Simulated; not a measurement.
# Predicting a coupling of GdB2Rh3 from a short series in added charge

One exchange coupling of GdB2Rh3 was computed for several values of added charge. Fit a simple law to all rows but one, and predict the row left out.

Main program and level: unnamed code; PBEsol with U = 6 eV on Gd f; plane-wave spin-polarised DFT, collinear, default PAW files, exchange couplings from one run's states.

### Step 1. The starting structure

The structure is hexagonal, space group P6/mmm (No. 191). Conventional cell: a = 5.403 Å, b = 5.403 Å, c = 3.112 Å, α = 90.00°, β = 90.00°, γ = 120.00°. Nearest to Gd lie 2 Gd at 3.11 Å and 12 Rh at 3.12 Å and 6 B at 3.12 Å. B has 6 Rh at 2.20 Å and 5 B at 3.11 to 3.12 Å and 3 Gd at 3.12 Å nearest. Nearest to Rh lie 4 B at 2.20 Å and 6 Rh at 2.70 to 3.11 Å and 4 Gd at 3.12 Å. Farther neighbours are not listed.

### Step 2. The reference run

Input file input.yaml:

```yaml
crystal:
  lattice:
    - [5.403, 0.0, 0.0]
    - [-2.7015, 4.6791352566, 0.0]
    - [0.0, 0.0, 3.112]
  atoms:
    - { symbol: Gd, position: [0.0, 0.0, 0.0], spin: 7.1 }
    - { symbol: B, position: [0.3333333333, 0.6666666667, 0.0] }
    - { symbol: B, position: [0.6666666667, 0.3333333333, 0.0] }
    - { symbol: Rh, position: [0.5, 0.0, 0.5] }
    - { symbol: Rh, position: [0.5, 0.5, 0.5] }
    - { symbol: Rh, position: [0.0, 0.5, 0.5] }
magnetization:
  spin_polarized: true
kpoints:
  mp_grid: { grid: [8, 8, 12] }
  band_path:
    path:
      - [0.0, 0.0, 0.0]
      - [0.5, 0.0, 0.0]
      - [0.3333333333, 0.3333333333, 0.0]
      - [0.0, 0.0, 0.0]
      - [0.0, 0.0, 0.5]
      - [0.5, 0.0, 0.5]
      - [0.3333333333, 0.3333333333, 0.5]
    npoints: 11
hamiltonian:
  xc: pbesol
  hubbard:
    sites: [{ species: Gd, l: f, u_eff: 6.0 }]
    projectors: ortho-atomic
scf:
  occupations: { method: fermi_dirac, width: 0.1 }
  lower_state_search: "off"
output:
  write_bands: true
  eigenstates:
    nscf_kmesh: { grid: [8, 8, 12] }
    top_band: c114
    exchange_couplings: { magnetic: [{ species: Gd }] }
checkpoint:
  read: ground.run
```

Run with:

```bash
> dft run input.yaml --threads 4 --pin off --max-ram 15360MiB --backend cpu --events-out ev --progress --plain --runs-dir out
```

Numbers of over 12 decimals in the logs are rounded to 6 here.

The log of the run:

```text
[...]
k-point 1 ↑: bands = [... 34 lower, 17.1485, 17.1485, 17.4898, 17.4898, 17.8873, 18.4454, 18.4454, 19.2986, ... 8 higher]
  k-point 2 ↑: bands = [... 34 lower, 17.2316, 17.2316, 17.2738, 17.2738, 17.7349, 18.8450, 18.8450, 19.3042, ... 8 higher]
  k-point 69 ↓: bands = [... 34 lower, 18.4285, 19.0109, 20.9975, 21.9130, 22.1506, 22.1799, 22.3088, 22.4056, ... 8 higher]
Occupation matrices written to <dir>
[key lines of the parts left out:]
SCF converged after 2 iterations
Magnetization: 7.1716 μB (41.0858 up, 33.9142 down)
Free energy (F): -28553.771981 eV
Fermi energy:    18.822676 eV
```

Wall time 10 min (4 threads of Arm Neoverse V2, shared host); peak memory 3.5 GiB.

The state is ferromagnetic, the couplings are taken by the formula for constrained moments, and E = −Σ J_ij e_i·e_j over ordered pairs of unit vectors. The series follows the Gd–Gd pairs at 3.11 Å that are the strongest in this run. The other runs add or remove electrons against a uniform background charge and converge the same order anew.

### Step 3. The series

| added electrons n (a cell) | J (meV) | mean-field temperature (K) | largest moment (μB) | cheapest rotation on the mesh | gap |
| --- | --- | --- | --- | --- | --- |
| -0.4 | 2.199 | 80.0 | 7.10 | not negative | none |
| -0.2 | ? | ? | ? | ? | ? |
| 0 | 3.808 | 118 | 7.13 | not negative | none |
| +0.2 | 5.013 | 139 | 7.15 | not negative | none |
| +0.4 | 6.411 | 161 | 7.17 | not negative | none |

The cheapest rotation is the lowest energy of a small turn of the moments; a negative one marks a state that is not the lowest by its couplings. Wanted: J at added electrons n = -0.2.

### Step 4. The fit

J follows the band filling; over a short range a straight line is the first thing to try: |J| = a + b n.

| x = n | y = \|J\| | x − x̄ | y − ȳ | fit |
| --- | --- | --- | --- | --- |
| -0.4 | 2.199 | -0.45 | -2.16 | 2.023 |
| 0 | 3.808 | -0.05 | -0.550 | 4.098 |
| 0.2 | 5.013 | 0.150 | 0.655 | 5.136 |
| 0.4 | 6.411 | 0.350 | 2.05 | 6.174 |

With x̄ = 0.05 and ȳ = 4.358, least squares gives b = Σ(x − x̄)(y − ȳ)/Σ(x − x̄)² = 5.188 and a = ȳ − b x̄ = 4.098. At x = -0.2 the line gives y = 3.061, so J = 3.06 meV.

### Step 5. Summary of results

* J predicted by the fit: 3.06 meV
* J of the withheld run: 2.88 meV
* mean-field temperature of the withheld run: 98.5 K
* largest moment of the withheld run: 7.11 μB
* its cheapest rotation and gap: not negative, none

The fit predicts 3.06 meV, and the withheld run gave 2.88 meV: a miss of 6.3 %. The line holds the rows used within 8 % of J. The size of J changes by 5.2 meV for each added electron a cell. In 1 of the 5 runs the program gave no Tyablikov temperature (mean unsettled).

To bear in mind: Doping is by a uniform background charge. Couplings of f moments are uncertain: rigid ones can be several times the constrained ones, and both can miss. Temperatures are mean-field values for classical spins, which lie above the model's own transition. Against total energies, these couplings put the other orders at 6.1 meV («antiferro q=(0,1/2,0) +−», self-consistent 6.2), 22 meV («antiferro q=(0,0,1/2) +−», self-consistent 22) and 21 meV («antiferro q=(0,1/2,1/2) +−», self-consistent 24) a magnetic atom above «ferro +» (free energies at a smearing of 0.1 eV; pairs out to 10.8 Å, the last 1 Å of which moves the sums by up to 0.45 meV; q in fractions of the reciprocal vectors of the smallest cell). The cell is a database entry; whether it is the phase that this substance takes at low temperature was not checked, so the results belong to this structure alone. The program's own search for lower states was off in the run that this rests on. The 4f shell is half filled, so it carries no orbital moment to first order.

[Logs and program files are shortened in this print: banners, set-up blocks, solver, clock and traceback lines can be left out without a mark of their own.]

[Logs are printed without paths, hosts, clocks, repeated set-up lines and the standing remarks that a program may print on its own settings, such as how far it seeks lower states.]

[Hosts, paths, dates, database ids (printed as entryN), source tags and the programs' standing remarks are cut or masked in the printed files.]

[Where a cell is said to come from a database of computed structures, the database is the Materials Project.]
